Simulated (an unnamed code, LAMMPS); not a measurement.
# A frame of liquid Si0.8Ge0.2 from 3100 K, run at 400 K (114 atoms) in motion

Wanted: a short trajectory of a frame of liquid Si0.8Ge0.2 from 3100 K, run at 400 K (114 atoms) with its pair distributions.

Calculated with the unnamed code; Kohn-Sham DFT, LDA, PAW (set soft_2), plane waves.

### Step 1. Set-up

The cell holds 114 atoms: 91 Si and 23 Ge. Its edges and angles: a = 13.435 Å, b = 13.435 Å, c = 13.435 Å, α = 90.0°, β = 90.0°, γ = 90.0°. 114 atoms (91 Si, 23 Ge) placed at random at 2.89 g/cm³, melted at 3500 K for 10 ps at fixed volume with the Tersoff potential (Tersoff, Phys. Rev. B 39, 5566 (1989)). Snapshot at the end of a hold of 5 ps at 3100 K and fixed volume.

Limits known from the start: The starting topology of bonds comes from the classical model. The cell was made at 3100 K but the dynamics is set to 400 K: the trajectory isn't one at 3100 K. Sampling is at Γ alone, for a cell whose shortest periodic width is 13 Å.

### Step 2. The classical run that made the cell

A classical potential supplies the starting structure, since it reaches far longer times than DFT.

This step: classical MD, Tersoff potential (Tersoff, Phys. Rev. B 39, 5566 (1989)) (LAMMPS 22 Jul 2025 - Update 4).

The input, in.lmp:

```
# melt-quench of Si91Ge23
units metal
atom_style atomic
boundary p p p
region box block 0 13.4349 0 13.4349 0 13.4349
create_box 2 box
mass 1 28.0850   # Si
mass 2 72.6300   # Ge
create_atoms 1 random 91 300930 NULL overlap 1.99 maxtry 2000
create_atoms 2 random 23 300937 NULL overlap 1.99 maxtry 2000
pair_style tersoff
pair_coeff * * SiCGe.tersoff Si(D) Ge
neigh_modify delay 0 every 1 check yes
thermo_style custom step time temp pe press density
thermo_modify norm yes
timestep 0.001
thermo 100
min_style cg
minimize 1e-4 1e-4 200 2000
reset_timestep 0
velocity all create 3500 300931 mom yes dist gaussian
fix lim all nve/limit 0.05
fix lan all langevin 3500 3500 0.1 300932 zero yes
thermo 500
run 1000 post no
unfix lim
unfix lan
thermo 1666
fix md all nvt temp 3500 3500 0.1
run 10000 post no
unfix md
thermo 1000
fix md all nvt temp 3500 3100 0.1
run 3000 post no
# [... 13 lines left out ...]
thermo 2500
fix md all nvt temp 500 500 0.1
run 5000 post no
unfix md
thermo 100
min_style cg
minimize 0 1e-3 2000 20000
write_dump all custom glass.dump id type xs ys zs modify sort id
```

On the command line:

```sh
lmp -in in.lmp -log none -nocite
```

Numbers of over 12 decimals in the logs are rounded to 6 here.

What it wrote:

```text
LAMMPS (22 Jul 2025 - Update 4)
Created orthogonal box = (0 0 0) to (13.4349 13.4349 13.4349)
Created 91 atoms
Created 23 atoms
   Step          Time           Temp          PotEng         Press         Density
         0   0              0             -2.0301388      133795.22      2.8939989
        57   0.057          0             -3.5718801      12646.079      2.8939989
57 steps with 114 atoms
Minimization stats:
  Stopping criterion = energy tolerance
  Energy initial, next-to-last, final =
     -2.03013884658331  -3.57156911712074  -3.57188012008303
  Force two-norm initial, final = 95.036083 5.3143827
  Iterations, force evaluations = 57 87
   Step          Time           Temp          PotEng         Press         Density
         0   0              3500          -3.5718801      35163.929      2.8939989
       500   0.5            3304.2469     -3.4450702     -7616.0619      2.8939989
      1000   1              3400.7486     -3.4592255     -14757.868      2.8939989
1000 steps with 114 atoms
   Step          Time           Temp          PotEng         Press         Density
      1000   1              3400.7486     -3.4592255     -14757.868      2.8939989
[... 6 lines left out ...]
[... 1 line left out ...]
10000 steps with 114 atoms
   Step          Time           Temp          PotEng         Press         Density
[... 4 lines left out ...]
3000 steps with 114 atoms
   Step          Time           Temp          PotEng         Press         Density
[... 6 lines left out ...]
5000 steps with 114 atoms
== T3100: mean square displacement over the hold 19.13 A^2
   Step          Time           Temp          PotEng         Press         Density
[... 12 lines left out ...]
52000 steps with 114 atoms
   Step          Time           Temp          PotEng         Press         Density
[... 3 lines left out ...]
     76000   76             517.23245     -4.0951556     -24190.453      2.8939989
5000 steps with 114 atoms
   Step          Time           Temp          PotEng         Press         Density
     76000   76             517.23245     -4.0951556     -24190.453      2.8939989
     76100   76.1           517.23245     -4.1519367     -28255.389      2.8939989
     76167   76.167         517.23245     -4.1519547     -28190.135      2.8939989
167 steps with 114 atoms
Minimization stats:
  Stopping criterion = force tolerance
  Energy initial, next-to-last, final =
     -4.09515555041282  -4.15195466216628   -4.1519546623209
  Force two-norm initial, final = 15.098654 0.00099152347
  Iterations, force evaluations = 167 799
```

### Step 3. Dynamics started at 400 K

A Nosé–Hoover thermostat steers the temperature while disturbing the dynamics little. The time step is 2.0 fs.

The input, input.yaml:

```yaml
crystal:
  lattice:
    - [13.4349, 0.0, 0.0]
    - [0.0, 13.4349, 0.0]
    - [0.0, 0.0, 13.4349]
  atoms:
    - { symbol: Si, position: [0.73101, 0.72811, 0.47044] }
    - { symbol: Si, position: [0.67205, 0.03705, 0.97908] }
    - { symbol: Si, position: [0.96602, 0.60209, 0.62916] }
    - { symbol: Si, position: [0.13313, 0.50769, 0.23009] }
    - { symbol: Si, position: [0.50182, 0.53345, 0.84793] }
    - { symbol: Si, position: [0.09202, 0.11699, 0.14253] }
    - { symbol: Si, position: [0.15927, 0.25491, 0.68996] }
    - { symbol: Si, position: [0.69157, 0.23829, 0.48489] }
    - { symbol: Si, position: [0.04254, 0.81315, 0.17591] }
    - { symbol: Si, position: [0.22222, 0.83284, 0.24879] }
    - { symbol: Si, position: [0.78599, 0.17294, 0.25792] }
    - { symbol: Si, position: [0.7628, 0.17645, 0.07016] }
    - { symbol: Si, position: [0.33415, 0.21439, 0.50406] }
    - { symbol: Si, position: [0.33916, 0.50014, 0.96406] }
    - { symbol: Si, position: [0.95047, 0.77166, 0.58456] }
    - { symbol: Si, position: [0.96048, 0.78829, 0.40627] }
    - { symbol: Si, position: [0.38319, 0.30987, 0.27125] }
    - { symbol: Si, position: [0.58749, 0.27407, 0.07827] }
    - { symbol: Si, position: [0.02684, 0.04096, 0.39659] }
    - { symbol: Si, position: [0.08489, 0.24768, 0.9971] }
    - { symbol: Si, position: [0.2666, 0.57225, 0.63641] }
    - { symbol: Si, position: [0.46384, 0.71102, 0.58688] }
    - { symbol: Si, position: [0.4011, 0.28053, 0.66534] }
    - { symbol: Si, position: [0.13199, 0.37837, 0.8048] }
    - { symbol: Si, position: [0.45418, 0.70123, 0.40911] }
    - { symbol: Si, position: [0.24097, 0.76011, 0.65742] }
    - { symbol: Si, position: [0.01063, 0.13202, 0.57857] }
    - { symbol: Si, position: [0.93732, 0.93018, 0.27583] }
    - { symbol: Si, position: [0.10154, 0.81291, 0.76769] }
    - { symbol: Si, position: [0.11136, 0.51237, 0.68014] }
    - { symbol: Si, position: [0.86799, 0.21616, 0.75808] }
    - { symbol: Si, position: [0.9872, 0.64542, 0.24433] }
    - { symbol: Si, position: [0.30071, 0.66904, 0.19496] }
    - { symbol: Si, position: [0.73662, 0.50369, 0.02384] }
    - { symbol: Si, position: [0.5953, 0.44526, 0.13382] }
    - { symbol: Si, position: [0.08579, 0.17702, 0.30263] }
    - { symbol: Si, position: [0.2621, 0.50407, 0.12598] }
    - { symbol: Si, position: [0.41356, 0.15708, 0.04255] }
    - { symbol: Si, position: [0.9487, 0.34106, 0.87758] }
    - { symbol: Si, position: [0.27964, 0.64571, 0.87922] }
    - { symbol: Si, position: [0.24785, 0.32394, 0.39645] }
    - { symbol: Si, position: [0.1722, 0.95989, 0.38776] }
    - { symbol: Si, position: [0.67302, 0.29884, 0.33809] }
    - { symbol: Si, position: [0.86686, 0.88131, 0.7024] }
    - { symbol: Si, position: [0.69939, 0.98073, 0.70141] }
    - { symbol: Si, position: [0.8914, 0.60817, 0.41482] }
    - { symbol: Si, position: [0.92238, 0.23993, 0.33386] }
    - { symbol: Si, position: [0.41444, 0.46635, 0.20706] }
    - { symbol: Si, position: [0.88258, 0.97661, 0.45186] }
    - { symbol: Si, position: [0.14657, 0.75375, 0.41569] }
    - { symbol: Si, position: [0.47944, 0.22031, 0.41961] }
    - { symbol: Si, position: [0.37033, 0.00886, 0.27047] }
    - { symbol: Si, position: [0.61219, 0.91047, 0.24894] }
    - { symbol: Si, position: [0.00614, 0.15258, 0.86265] }
    - { symbol: Si, position: [0.52922, 0.08169, 0.66947] }
    - { symbol: Si, position: [0.00563, 0.68196, 0.01425] }
    - { symbol: Si, position: [0.88444, 0.46253, 0.78353] }
    - { symbol: Si, position: [0.27889, 0.61385, 0.4497] }
    - { symbol: Si, position: [0.78037, 0.62651, 0.8962] }
    - { symbol: Si, position: [0.89769, 0.34993, 0.48342] }
    - { symbol: Si, position: [0.55448, 0.19278, 0.23448] }
    - { symbol: Si, position: [0.287, 0.01549, 0.82824] }
    - { symbol: Si, position: [0.82959, 0.77059, 0.0195] }
    - { symbol: Si, position: [0.76147, 0.88386, 0.5359] }
    - { symbol: Si, position: [0.61714, 0.63447, 0.57832] }
    - { symbol: Si, position: [0.57334, 0.56636, 0.99297] }
    - { symbol: Si, position: [0.28905, 0.93906, 0.99279] }
    - { symbol: Si, position: [0.64533, 0.45754, 0.30957] }
    - { symbol: Si, position: [0.72021, 0.07819, 0.41519] }
    - { symbol: Si, position: [0.50479, 0.78597, 0.81538] }
    - { symbol: Si, position: [0.3976, 0.17179, 0.77384] }
    - { symbol: Si, position: [0.82008, 0.63636, 0.13584] }
    - { symbol: Si, position: [0.33391, 0.77188, 0.02831] }
    - { symbol: Si, position: [0.50867, 0.81405, 0.06806] }
    - { symbol: Si, position: [0.82205, 0.47769, 0.56067] }
    - { symbol: Si, position: [0.24823, 0.87422, 0.52556] }
    - { symbol: Si, position: [0.49942, 0.99884, 0.53124] }
    - { symbol: Si, position: [0.94944, 0.88105, 0.89601] }
    [... 30 atom lines left out ...]
    - { symbol: Ge, position: [0.60701, 0.75685, 0.34068] }
    - { symbol: Ge, position: [0.78552, 0.88709, 0.1855] }
    - { symbol: Ge, position: [0.14367, 0.09459, 0.72109] }
    - { symbol: Ge, position: [0.09661, 0.38085, 0.37134] }
    - { symbol: Ge, position: [0.09552, 0.29913, 0.55346] }
    - { symbol: Ge, position: [0.52474, 0.52697, 0.3902] }
kpoints:
  mp_grid: { grid: [1, 1, 1] }
hamiltonian:
  xc: lda
scf:
  occupations: { method: gaussian, width: 0.025 }
output:
  forces: true
  stress: true
md:
  timestep: 2.0
  n_steps: 48
  ensemble: nvt_nose_hoover
  temperature: 400
  initial_velocities: maxwell_boltzmann
  seed: 7790
```

On the command line:

```sh
dft run input.yaml --threads 4 --pin off --max-ram 8192MiB --backend cpu --events-out ev --progress --plain --runs-dir out
```

What it wrote:

```text
Warning: md: disabling space-group detection — thermal motion breaks the input geometry's symmetry, so no spatial operation reduces the k-mesh or symmetrises the density; time reversal is kept, so that k and −k are solved as one point where they differ and the mesh holds both, and exact exchange and, on two spinor components, a DFT+U term hold to it where the run has them: [...]
Warning: output.stress: scf.convergence.dr2_threshold = 1e-7 eV (the SCF's general default) is looser than the 1.08e-8 eV advised for a printed stress (1e-10 eV for each atom of the cell: 114, of which 108 are counted). What an SCF threshold leaves in a stress goes as its square root, and in the free energy as the threshold itself, and one threshold admits the most on a small cell: [...]
Engine: dft, aarch64-unknown-linux-gnu
Pseudopotentials: kind: paw
Pseudopotential: Si, paw, valence charge 4, recommended cutoff 420 eV (normal), Si.paw
Pseudopotential: Ge, paw, valence charge 14, recommended cutoff 420 eV (normal), Ge.paw
Functional definition: SPW92
  exchange = slater_x
  correlation = pw_c
Crystal: 114 atoms, lattice volume = 2424.953 Å³
Basis set: ecut = 420 eV, 47401 PW (Γ)
Bands: 457, of which v1, the nominal top of the filled ones, is band 343 counted from 1 (342 counted from 0)
Symmetry: 1 space group operations
k-points: 1
Non-local potential: Si, projectors of the file, l = 0: 2, l = 1: 2, l = 2: 2
Non-local potential: Ge, projectors of the file, l = 0: 2, l = 1: 2, l = 2: 3, l = 3: 1
PAW form: soft (Blöchl's): semilocal exchange-correlation on the pseudo side does not see the compensation charge
PAW frozen core: Si, regenerated for the run's functional, and the local potential with it (the file was generated under x = pbe(κ = 0.804, μ = 0.219515), c = pbe(β = 0.066725))
PAW frozen core: Ge, regenerated for the run's functional, and the local potential with it (the file was generated under x = pbe(κ = 0.804, μ = 0.219515), c = pbe(β = 0.066725))
PAW one-centre angular grid: Si, 110 points (default); XC on 64 Gauss nodes
PAW one-centre angular grid: Ge, 590 points (default); XC on 64 Gauss nodes
Initial density: superposition of atomic densities (neutral atoms: chi_scale 0, normalization atom), corrected by the library's trained network
Initial wavefunctions: pseudopotential atomic-orbital guess
Functional: x = slater, c = lda
SCF iter   1: F=—  HF=-152275.494279 eV  |F-HF|=—  |Δ(HF+E_count)|=         —  Δρ=5.73e-3  dr2=1.84e0  ethr=1.77e-3  ⟨swp⟩=6.0  Hψ=1921  notcnv=0  defer=26
preconditioner: auto → LDOS  [insulator: Δε(μ)=0.034 eV  Ē_g=7.166 eV  σ=0.025 eV  W_gap=0.66  n_scr=460 (ndim 8)  ℏωp=16.1 eV  f_vac=0.014  D(μ)=63.79/eV (n_scr^D=436)  ε∞_Penn≈6.0  β→1.0]
SCF iter   2: F=—  HF=-152275.188435 eV  |F-HF|=—  |Δ(HF+E_count)|=   3.06e-1  Δρ=2.31e-3  dr2=3.00e-1  ethr=2.68e-4  ⟨swp⟩=4.0  Hψ=890  notcnv=0  defer=99
SCF iter   3: F=—  HF=-152275.134021 eV  |F-HF|=—  |Δ(HF+E_count)|=   5.44e-2  Δρ=9.83e-4  dr2=8.84e-2  ethr=4.37e-5  ⟨swp⟩=3.0  Hψ=605  notcnv=0  defer=99
SCF iter   4: F=—  HF=-152275.121192 eV  |F-HF|=—  |Δ(HF+E_count)|=   1.28e-2  Δρ=4.10e-4  dr2=1.90e-2  ethr=1.29e-5  ⟨swp⟩=3.0  Hψ=755  notcnv=0  defer=99
SCF iter   5: F=—  HF=-152275.118953 eV  |F-HF|=—  |Δ(HF+E_count)|=   2.24e-3  Δρ=1.97e-4  dr2=3.93e-3  ethr=2.78e-6  ⟨swp⟩=3.0  Hψ=701  notcnv=0  defer=99
SCF iter   6: F=—  HF=-152275.118367 eV  |F-HF|=—  |Δ(HF+E_count)|=   5.86e-4  Δρ=9.17e-5  dr2=9.62e-4  ethr=5.72e-7  ⟨swp⟩=2.0  Hψ=701  notcnv=0  defer=99
SCF iter   7: F=—  HF=-152275.118189 eV  |F-HF|=—  |Δ(HF+E_count)|=   1.78e-4  Δρ=5.09e-5  dr2=2.56e-4  ethr=1.40e-7  ⟨swp⟩=2.0  Hψ=701  notcnv=0  defer=99
SCF iter   8: F=—  HF=-152275.118155 eV  |F-HF|=—  |Δ(HF+E_count)|=   3.41e-5  Δρ=2.47e-5  dr2=5.84e-5  ethr=3.73e-8  ⟨swp⟩=2.0  Hψ=701  notcnv=0  defer=99
[...]
md step    13: t =    26.00 fs  T =  1026.3 K  F+E_penalty+E_count = -152284.81324780 eV  E_kin = 14.990538 eV  conserved = -152269.30558468 eV  P_inst = -4.0670 GPa  (4 SCF iters)
md step    15: t =    30.00 fs  T =  1012.5 K  F+E_penalty+E_count = -152284.90792571 eV  E_kin = 14.788660 eV  conserved = -152269.30370873 eV  P_inst = -4.0519 GPa  (4 SCF iters)
md step    17: t =    34.00 fs  T =   971.7 K  F+E_penalty+E_count = -152284.65235668 eV  E_kin = 14.193120 eV  conserved = -152269.30188248 eV  P_inst = -3.9738 GPa  (4 SCF iters)
md step    19: t =    38.00 fs  T =   916.2 K  F+E_penalty+E_count = -152284.19243564 eV  E_kin = 13.382823 eV  conserved = -152269.30023419 eV  P_inst = -3.8622 GPa  (3 SCF iters)
md step    21: t =    42.00 fs  T =   857.7 K  F+E_penalty+E_count = -152283.66761388 eV  E_kin = 12.527850 eV  conserved = -152269.29865774 eV  P_inst = -3.7437 GPa  (4 SCF iters)
md step    23: t =    46.00 fs  T =   806.3 K  F+E_penalty+E_count = -152283.20939382 eV  E_kin = 11.777783 eV  conserved = -152269.29712155 eV  P_inst = -3.6378 GPa  (5 SCF iters)
md step    25: t =    50.00 fs  T =   770.4 K  F+E_penalty+E_count = -152282.93590852 eV  E_kin = 11.252923 eV  conserved = -152269.29612164 eV  P_inst = -3.5611 GPa  (6 SCF iters)
[...]
md step    41: t =    82.00 fs  T =   870.7 K  F+E_penalty+E_count = -152286.21754334 eV  E_kin = 12.718043 eV  conserved = -152269.30227824 eV  P_inst = -3.7561 GPa  (5 SCF iters)
md step    43: t =    86.00 fs  T =   865.1 K  F+E_penalty+E_count = -152286.42718505 eV  E_kin = 12.636056 eV  conserved = -152269.30057375 eV  P_inst = -3.7763 GPa  (4 SCF iters)
md step    45: t =    90.00 fs  T =   865.2 K  F+E_penalty+E_count = -152286.73518330 eV  E_kin = 12.637440 eV  conserved = -152269.30114991 eV  P_inst = -3.8180 GPa  (5 SCF iters)
md step    47: t =    94.00 fs  T =   870.4 K  F+E_penalty+E_count = -152287.13134075 eV  E_kin = 12.713500 eV  conserved = -152269.30299561 eV  P_inst = -3.8809 GPa  (5 SCF iters)
md step    48: t =    96.00 fs  T =   873.1 K  F+E_penalty+E_count = -152287.33514132 eV  E_kin = 12.753230 eV  conserved = -152269.30366614 eV  P_inst = -3.9170 GPa  (10 SCF iters)
SCF converged after 10 iterations
Free energy (F): -152287.335141 eV
Harris-Foulkes:  -152287.335141 eV  (|F-HF|=6.33e-8)
Internal energy: -152287.307272 eV  (E = F + TS)
E sigma→0 (E₀):  -152287.321207 eV
Entropy (-TS):   -0.027869 eV (-0.244 meV/atom)
Fermi energy:    6.290939 eV
--- Per-component energies (eV) ---
  E_band       = -3693.808992
  E_kinetic    = 6117.687238
  E_local      = -75404.392479  (includes V_loc(G=0)·N_el)
  E_nonlocal   = 12086.546270
  E_hartree    = 33329.263455
  E_xc         = -6674.652000
  E_vxc        = -5726.925192  (∫ρ·V_xc dr)
  E_paw        = -88799.798485  (= ΣΔE_a)
  E_vpaw       = -7425.259085  (= ΣTr[D̂ρ^β])
  E_aug_tail   = 0.007200  (compensation charges beyond the density's cutoff)
  E_ewald      = -32993.534069
  E_core_change = 51.565599  (= ΣΔE_core)
  E_smearing   = -0.027869  (= −TS)
  E_closure    = -0.000000  (closes the sum)
  Σ components = -152287.335141   (vs F -152287.335141, Δ=0.00e0)
--- Forces (eV/Å), atoms counted from 1 ---
  atom   1  Si    -0.20334438    -0.48567257    -0.30120672
  atom   2  Si     1.50596618     0.15879392     0.24711365
  atom   3  Si    -1.29020764    -0.46532299    -0.51920287
  atom   4  Si    -0.84219826     0.70112261    -0.13715233
  atom   5  Si    -0.20789264     0.73571512     0.09394918
  atom   6  Si     0.51339503     0.03051986    -1.53962185
  atom   7  Si    -1.24767486    -0.45799448     0.13330527
  atom   8  Si     0.24349937    -0.37732748     0.26277900
  atom   9  Si     0.63850403    -0.53014101    -1.03204523
  atom  10  Si    -0.70263015     0.19067754     0.36867468
  atom  11  Si     0.12043419     0.44264121     0.61742175
  atom  12  Si    -0.43387834     0.29011453     0.04088265
  atom  13  Si    -0.12534072     0.56407619     0.70104597
  atom  14  Si     0.16914391     0.98456486     0.02030706
[...]
atom 113  Ge    -0.35709559    -0.19820533     0.57329843
  atom 114  Ge     1.01430809    -0.73639024    -0.34597890
  max |Σ_I F_I| component: 3.83e-4 eV/Å
--- Stress (GPa, compression-positive) ---
       -5.237728       0.377039      -0.666603
        0.377039      -4.013993       0.476029
       -0.666603       0.476029      -4.199372
  P = ⅓ Tr σ = -4.4837 GPa (-44.837 kbar)
--- MD trajectory: 48 steps, t = 0.0 → 96.0 fs ---
  final state: T = 873.1 K   F+E_penalty+E_count = -152287.33514132 eV   E_kin = 12.753230 eV
  conserved energy: peak-to-peak 3.279e-2 eV (2.876e-4 eV/atom) over 96.0 fs
```

Run time: 20 min. Hardware: 4 threads of Arm Neoverse V1, shared host; peak memory 3.2 GiB.

The program notes that the SCF threshold is loose for the stress and it switched symmetry off.

The trajectory, sampled:

| time (fs) | T (K) | potential (meV/atom) | conserved (meV/atom) |
| --- | --- | --- | --- |
| 0.0 | 400 | 0.0 | 0.00 |
| 6.0 | 514 | -14.7 | -0.11 |
| 12.0 | 744 | -44.5 | -0.25 |
| 20.0 | 973 | -75.5 | -0.28 |
| 26.0 | 1026 | -85.0 | -0.26 |
| 32.0 | 995 | -85.1 | -0.24 |
| 38.0 | 916 | -79.6 | -0.22 |
| 44.0 | 831 | -72.8 | -0.20 |
| 52.0 | 760 | -68.2 | -0.18 |
| 58.0 | 761 | -71.0 | -0.19 |
| 64.0 | 798 | -78.4 | -0.21 |
| 70.0 | 844 | -87.1 | -0.24 |
| 76.0 | 872 | -93.9 | -0.26 |
| 84.0 | 868 | -98.2 | -0.23 |
| 90.0 | 865 | -101.9 | -0.23 |
| 96.0 | 873 | -107.2 | -0.25 |

Mean square displacement from the first frame to the last: Si 0.23 Å², Ge 0.18 Å².

Table of mean square displacement by time lag:

```
time lag (fs)  Ge (Å²)  Si (Å²)
          2.0   1.2e-4   2.9e-4
          4.0   4.6e-4  0.00117
          6.0  0.00105  0.00263
          8.0  0.00187  0.00466
         10.0  0.00292  0.00727
         12.0  0.00421   0.0104
         14.0  0.00573   0.0141
         16.0  0.00748   0.0183
         18.0  0.00945   0.0229
         20.0   0.0116   0.0280
         22.0   0.0140   0.0334
         24.0   0.0166   0.0391
         26.0   0.0194   0.0452
         28.0   0.0224   0.0514
         30.0   0.0256   0.0579
         32.0   0.0289   0.0645
         34.0   0.0324   0.0712
         36.0   0.0360   0.0779
         38.0   0.0398   0.0846
         40.0   0.0437   0.0913
         42.0   0.0478   0.0980
         44.0   0.0520    0.105
         46.0   0.0563    0.111
         48.0   0.0607    0.117
```

Over the second half of 96 fs the temperature averages 828 K, rising from about 765 to 868 K (means over the first and last quarter of that half). The conserved energy stays within 0.29 meV/atom, peak to peak. From first frame to last Si has the largest mean square displacement, 0.23 Å² at the end; the farthest move is 0.99 Å. The mean temperature of 828 K lies well off the 400 K of the input, so the thermostat hasn't yet brought the run to equilibrium. The count of bonds goes from 267 in the first frame to 265 in the last, by one set of cutoffs: 26 pairs passed out of them and 24 came within. The run spans 0.10 ps, too short for its means to be equilibrium values.

(Part 1 of 3 ends here.)

[Logs are printed without paths, hosts, clocks, repeated set-up lines and the standing remarks that a program may print on its own settings, such as how far it seeks lower states.]

[Hosts, paths, dates, database ids (printed as entryN), source tags and the programs' standing remarks are cut or masked in the printed files.]
